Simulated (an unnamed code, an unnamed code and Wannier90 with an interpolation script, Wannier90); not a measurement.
# From a coarse GW mesh to bands everywhere: ZnCl2 (P4_2/nmc), part 2 of 3

Aim: the G0W0 bands of ZnCl2 (P4_2/nmc) along the symmetry lines, with the gap off the mesh.

unnamed code; LDA, Wannier functions and G0W0, plane waves, PAW. Known limits of the many-body steps: not at the basis limit; d shell near the gap, gap tends to lie low; coarse k mesh.

So far. Step 2 (LDA bands): The gap is direct, at Γ.

The database entry behind the starting cell has ideal inner coordinates that were not refined, so it need not match the best structure at ambient conditions.

**4. Wannier functions by Wannier90 (Cl:3p Zn:4s) on 8×8×4**

Localised functions give a small Hamiltonian that interpolates between mesh points at no cost.

This step: maximally localised Wannier functions from the overlaps of LDA states (plane waves, PAW).

The input, w.win:

```
num_iter = 1200
conv_tol = 1.0e-8
conv_window = 5
dis_num_iter = 4000
dis_conv_tol = 1.0e-8
dis_mix_ratio = 0.7
write_hr = true
use_ws_distance = false
num_print_cycles = 50
! dft wannier90 interface
! projections by site (counted from 0) and shell: 2 3P, 3 3P, 4 3P, 5 3P, 0 4S, 1 4S
! states of the run's bands (counted from 1): 1-32
num_bands = 32
num_wann  = 14
dis_win_min = -2.92
dis_win_max = 8.75
dis_froz_min = -2.92
dis_froz_max = 5.7
guiding_centres = true

begin unit_cell_cart
Ang
                      3.7                      0.0                      0.0
                      0.0                      3.7                      0.0
                      0.0                      0.0                    10.67
end unit_cell_cart

begin atoms_frac
Zn                       0.0                      0.0                      0.0
Zn                       0.5                      0.5                      0.5
Cl                       0.0                      0.5                    0.125
Cl                       0.0                      0.5                    0.625
Cl                       0.5                      0.0                    0.375
Cl                       0.5                      0.0                    0.875
end atoms_frac

mp_grid = 8 8 4

[... the mesh's points ...]
```

Started as:

```bash
$ OMP_NUM_THREADS=1 mpirun -n 4 wannier90.x w > wannier90.x.log
```

The program printed:

```text
TEM
                                    ------

                              Lattice Vectors (Ang)
                    a_1     3.700000   0.000000   0.000000
                    a_2     0.000000   3.700000   0.000000
                    a_3     0.000000   0.000000  10.670000

                   Unit Cell Volume:     146.07230  (Ang^3)

                        Reciprocal-Space Vectors (Ang^-1)
                    b_1     1.698158   0.000000   0.000000
                    b_2     0.000000   1.698158   0.000000
                    b_3     0.000000   0.000000   0.588865

 *----------------------------------------------------------------------------*
 |   Site       Fractional Coordinate          Cartesian Coordinate (Ang)     |
 +----------------------------------------------------------------------------+
 | zn   1   0.00000   0.00000   0.00000   |    0.00000   0.00000   0.00000    |
 | zn   2   0.50000   0.50000   0.50000   |    1.85000   1.85000   5.33500    |
 | cl   1   0.00000   0.50000   0.12500   |    0.00000   1.85000   1.33375    |
 | cl   2   0.00000   0.50000   0.62500   |    0.00000   1.85000   6.66875    |
 | cl   3   0.50000   0.00000   0.37500   |    1.85000   0.00000   4.00125    |
 | cl   4   0.50000   0.00000   0.87500   |    1.85000   0.00000   9.33625    |
 *----------------------------------------------------------------------------*
                                ------------
                                K-POINT GRID
                                ------------

             Grid size =  8 x  8 x  4      Total points =  256

 *---------------------------------- MAIN ------------------------------------*
 |  Number of Wannier Functions               :                14             |
 |  Number of Objective Wannier Functions     :                14             |
 |  Number of input Bloch states              :                32             |
 |  Output verbosity (1=low, 5=high)          :                 1             |
 |  Timing Level (1=low, 5=high)              :                 1             |
 |  Optimisation (0=memory, 3=speed)          :                 3             |
 |  Length Unit                               :               Ang             |
 |  Post-processing setup (write *.nnkp)      :                 F             |
 |  Using Gamma-only branch of algorithms     :                 F             |
 *----------------------------------------------------------------------------*
 *------------------------------- WANNIERISE ---------------------------------*
 |  Total number of iterations                :              1200             |
 |  Number of CG steps before reset           :                 5             |
 |  Trial step length for line search         :             2.000             |
 |  Convergence tolerence                     :         0.100E-07             |
 |  Convergence window                        :                 5             |
 |  Iterations between writing output         :                50             |
 |  Iterations between backing up to disk     :               100             |
 |  Write r^2_nm to file                      :                 F             |
 |  Write xyz WF centres to file              :                 F             |
 |  Write on-site energies <0n|H|0n> to file  :                 F             |
 |  Use guiding centre to control phases      :                 T             |
 |  Use phases for initial projections        :                 F             |
 |  Iterations before starting guiding centres:                 0             |
 |  Iterations between using guiding centres  :                 1             |
 *----------------------------------------------------------------------------*
 *------------------------------- DISENTANGLE --------------------------------*
 |  Using band disentanglement                :                 T             |
 |  Total number of iterations                :              4000             |
 |  Mixing ratio                              :             0.700             |
 |  Convergence tolerence                     :         1.000E-08             |
 |  Convergence window                        :                 3             |
 *----------------------------------------------------------------------------*
 *-------------------------------- PLOTTING ----------------------------------*
 |  Plotting Hamiltonian in WF basis          :                 T             |
 *----------------------------------------------------------------------------*

 *---------------------------------- K-MESH ----------------------------------*
 +----------------------------------------------------------------------------+
 |                    Distance to Nearest-Neighbour Shells                    |
 |                    ------------------------------------                    |
 |          Shell             Distance (Ang^-1)          Multiplicity         |
 |          -----             -----------------          ------------         |
 |             1                   0.147216                      2            |
 |             2                   0.212270                      4            |
 |             3                   0.258324                      8            |
 |             4                   0.294432                      2            |
[...]
Starting a new Wannier90 calculation ...

 Reading overlaps from w.mmn    : dft wannier90 interface

 Reading projections from w.amn : dft wannier90 interface

 *------------------------------- DISENTANGLE --------------------------------*
 +----------------------------------------------------------------------------+
 |                              Energy  Windows                               |
 |                              ---------------                               |
 |                   Outer:   -2.92000  to    8.75000  (eV)                   |
 |                   Inner:   -2.92000  to    5.70000  (eV)                   |
 +----------------------------------------------------------------------------+
   Number of target bands to extract:   14

                   Unitarised projection of Wannier functions
                   ------------------------------------------
   A_mn = <psi_m|g_n> --> S = A.A^+ --> U = S^-1/2.A
   In dis_project... done
   Using an inner window (linner = T)
   In dis_proj_froz... done

                   Extraction of optimally-connected subspace
                   ------------------------------------------
 +---------------------------------------------------------------------+<-- DIS
 |  Iter     Omega_I(i-1)      Omega_I(i)      Delta (frac.)           |<-- DIS
 +---------------------------------------------------------------------+<-- DIS
       1      31.80449504      31.39358312       1.309E-02              <-- DIS
       2      31.48248668      31.27838180       6.525E-03              <-- DIS
       3      31.32948707      31.23045570       3.171E-03              <-- DIS

             <<<      Delta < 1.000E-08  over  3 iterations     >>>
             <<< Disentanglement convergence criteria satisfied >>>

        Final Omega_I    31.18387810 (Ang^2)

 +----------------------------------------------------------------------------+

 Writing checkpoint file w.chk... done

 *------------------------------- WANNIERISE ---------------------------------*
 +--------------------------------------------------------------------+<-- CONV
 | Iter  Delta Spread     RMS Gradient      Spread (Ang^2)            |<-- CONV
 +--------------------------------------------------------------------+<-- CONV

 ------------------------------------------------------------------------------
 Initial State
  WF centre and spread    1  ( -0.000000,  1.850000,  1.276791 )     1.86749111
  WF centre and spread    2  ( -0.000000,  1.850000,  1.257392 )     1.45232680
  WF centre and spread    3  ( -0.000000,  1.850000,  1.036821 )     2.76053445
  WF centre and spread    4  ( -0.000000,  1.850000,  6.611791 )     1.86749111
  WF centre and spread    5  ( -0.000000,  1.850000,  6.371821 )     2.76053445
  WF centre and spread    6  ( -0.000000,  1.850000,  6.592392 )     1.45232680
  WF centre and spread    7  (  1.850000, -0.000000,  4.058209 )     1.86749111
  WF centre and spread    8  (  1.850000,  0.000000,  4.077608 )     1.45232680
  WF centre and spread    9  (  1.850000,  0.000000,  4.298179 )     2.76053445
  WF centre and spread   10  (  1.850000, -0.000000,  9.393209 )     1.86749111
[...]
Sum of centres and spreads ( 12.950000, 12.950000, 69.355000 )    32.34451185

      0     0.323E+02     0.0000000000       32.3445118510       0.17  <-- CONV
        O_D=      0.1015830 O_OD=      1.0590508 O_TOT=     32.3445119 <-- SPRD
 ------------------------------------------------------------------------------
 Cycle:      1
[...]
Sum of centres and spreads ( 12.950000, 12.950000, 69.355000 )    32.21553374

      1    -0.129E+00     0.3079509802       32.2155337421       0.18  <-- CONV
        O_D=      0.1056669 O_OD=      0.9259887 O_TOT=     32.2155337 <-- SPRD
 Delta: O_D=  0.4083910E-02 O_OD= -0.1330620E+00 O_TOT= -0.1289781E+00 <-- DLTA
 ------------------------------------------------------------------------------
 Cycle:     50
[...]
Sum of centres and spreads ( 12.950000, 12.950000, 69.355000 )    32.08567807

     50    -0.245E-07     0.0001866601       32.0856780674       0.78  <-- CONV
        O_D=      0.1083154 O_OD=      0.7934846 O_TOT=     32.0856781 <-- SPRD
 Delta: O_D=  0.1986066E-06 O_OD= -0.2230771E-06 O_TOT= -0.2447055E-07 <-- DLTA
 ------------------------------------------------------------------------------

             <<<     Delta < 1.000E-08  over  5 iterations     >>>
             <<< Wannierisation convergence criteria satisfied >>>

 Final State
[...]
WF centre and spread   10  (  1.850000, -0.000000,  9.396697 )     1.84472424
  WF centre and spread   11  (  1.850000,  0.000000,  9.631343 )     2.71804593
  WF centre and spread   12  (  1.850000,  0.000000,  9.413288 )     1.44603042
  WF centre and spread   13  (  0.000000, -0.000000, -0.000000 )     4.02523784
  WF centre and spread   14  (  1.850000,  1.850000,  5.335000 )     4.02523784
  Sum of centres and spreads ( 12.950000, 12.950000, 69.355000 )    32.08567803

         Spreads (Ang^2)       Omega I      =    31.183878104
        ================       Omega D      =     0.108316437
                               Omega OD     =     0.793483493
    Final Spread (Ang^2)       Omega Total  =    32.085678035
 ------------------------------------------------------------------------------

 Writing checkpoint file w.chk... done

 *---------------------------------------------------------------------------*
 |                               PLOTTING                                    |
 *---------------------------------------------------------------------------*

 All done: wannier90 exiting
```

Numbers from this step:

```
gauge-invariant spread     : 31.18 Å²
diagonal spread            : 0.1083 Å²
off-diagonal spread        : 0.7935 Å²
total spread               : 32.09 Å²
disentanglement steps      : 31
r.m.s. interpolation error : 5.93e-4 eV
r.m.s. error near the gap  : 2.98e-4 eV
```

Near the gap the model misses directly solved bands by 0.3 meV r.m.s. and by 8 meV at most in the window tested. This tests the starting bands, not the corrections carried with them.

Wannier functions, by row:

| function | x (Å) | y (Å) | z (Å) | spread (Å²) | nearest atom | distance (Å) |
| --- | --- | --- | --- | --- | --- | --- |
| 1 | 0 | 1.85 | 1.273 | 1.845 | Cl3 | 0.06 |
| 2 | 0 | 1.85 | 1.257 | 1.446 | Cl3 | 0.077 |
| 3 | 0 | 1.85 | 1.039 | 2.718 | Cl3 | 0.295 |
| 4 | 0 | 1.85 | 6.608 | 1.845 | Cl4 | 0.06 |
| 5 | 0 | 1.85 | 6.374 | 2.718 | Cl4 | 0.295 |
| 6 | 0 | 1.85 | 6.592 | 1.446 | Cl4 | 0.077 |
| 7 | 1.85 | 0 | 4.062 | 1.845 | Cl5 | 0.06 |
| 8 | 1.85 | 0 | 4.078 | 1.446 | Cl5 | 0.077 |
| 9 | 1.85 | 0 | 4.296 | 2.718 | Cl5 | 0.295 |
| 10 | 1.85 | 0 | 9.397 | 1.845 | Cl6 | 0.06 |
| 11 | 1.85 | 0 | 9.631 | 2.718 | Cl6 | 0.295 |
| 12 | 1.85 | 0 | 9.413 | 1.446 | Cl6 | 0.077 |
| 13 | 0 | 0 | 0 | 4.025 | Zn1 | 0 |
| 14 | 1.85 | 1.85 | 5.335 | 4.025 | Zn2 | 0 |

Frozen up to 4.11 eV; above it the model need not follow the bands. Electronic bands along the path, in eV, zero at the valence-band top:

| point | band 23 | band 24 | band 25 | band 26 | band 27 | band 28 |
| --- | --- | --- | --- | --- | --- | --- |
| Γ | -0.32 | -0.12 | 0.00 | 0.00 | 3.51 | 4.82 |
| halfway | -0.54 | -0.51 | -0.27 | -0.05 | 4.62 | 5.07 |
| X | -0.57 | -0.57 | -0.19 | -0.19 | 4.99 | 4.99 |
| halfway | -0.90 | -0.90 | -0.74 | -0.74 | 6.00 | 6.00 |
| M | -1.55 | -1.55 | -1.09 | -1.09 | 6.10 | 6.10 |
| halfway | -1.03 | -0.70 | -0.49 | -0.36 | 5.66 | 5.80 |
| Γ | -0.32 | -0.12 | 0.00 | 0.00 | 3.51 | 4.82 |
| halfway | -0.28 | -0.28 | -0.03 | -0.03 | 3.70 | 4.63 |
| Z | -0.22 | -0.22 | -0.07 | -0.07 | 4.17 | 4.17 |
| halfway | -0.44 | -0.24 | -0.23 | -0.08 | 4.56 | 5.04 |
| R | -0.82 | -0.82 | -0.19 | -0.19 | 5.05 | 5.05 |
| halfway | -1.01 | -1.01 | -0.70 | -0.70 | 5.95 | 5.95 |
| A | -1.49 | -1.49 | -1.15 | -1.15 | 6.15 | 6.15 |
| halfway | -0.76 | -0.76 | -0.45 | -0.45 | 5.77 | 5.77 |
| Z | -0.22 | -0.22 | -0.07 | -0.07 | 4.17 | 4.17 |
| jump to X | -0.57 | -0.57 | -0.19 | -0.19 | 4.99 | 4.99 |
| halfway | -0.66 | -0.66 | -0.19 | -0.19 | 5.02 | 5.02 |
| R | -0.82 | -0.82 | -0.19 | -0.19 | 5.05 | 5.05 |
| jump to M | -1.55 | -1.55 | -1.09 | -1.09 | 6.10 | 6.10 |
| halfway | -1.53 | -1.53 | -1.12 | -1.12 | 6.12 | 6.12 |
| A | -1.49 | -1.49 | -1.15 | -1.15 | 6.15 | 6.15 |

The same for Kohn-Sham, solved directly:

| point | band 23 | band 24 | band 25 | band 26 | band 27 | band 28 |
| --- | --- | --- | --- | --- | --- | --- |
| Γ | -0.32 | -0.12 | 0.00 | 0.00 | 3.51 | 4.82 |
| X | -0.57 | -0.57 | -0.19 | -0.19 | 4.99 | 4.99 |
| M | -1.55 | -1.55 | -1.09 | -1.09 | 5.99 | 5.99 |
| Γ | -0.32 | -0.12 | 0.00 | 0.00 | 3.51 | 4.82 |
| Z | -0.22 | -0.22 | -0.07 | -0.07 | 4.16 | 4.16 |
| R | -0.82 | -0.82 | -0.19 | -0.19 | 5.05 | 5.05 |
| A | -1.49 | -1.49 | -1.15 | -1.15 | 6.15 | 6.15 |
| Z | -0.22 | -0.22 | -0.07 | -0.07 | 4.16 | 4.16 |
| X | -0.57 | -0.57 | -0.19 | -0.19 | 4.99 | 4.99 |
| R | -0.82 | -0.82 | -0.19 | -0.19 | 5.05 | 5.05 |
| M | -1.55 | -1.55 | -1.09 | -1.09 | 5.99 | 5.99 |
| A | -1.49 | -1.49 | -1.15 | -1.15 | 6.15 | 6.15 |

(Continued in part 3 of 3.)

[Paths, hosts, dates, memory and timing lines, banners, echoed tables and standing remarks are left out of the program output.]

[Logs are printed without paths, hosts, clocks, repeated set-up lines and the standing remarks that a program may print on its own settings, such as how far it seeks lower states.]

[Runs of the session that timed out or met a known fault of the program may be left out.]

[Hosts, paths, dates, database ids (printed as entryN), source tags and the programs' standing remarks are cut or masked in the printed files.]
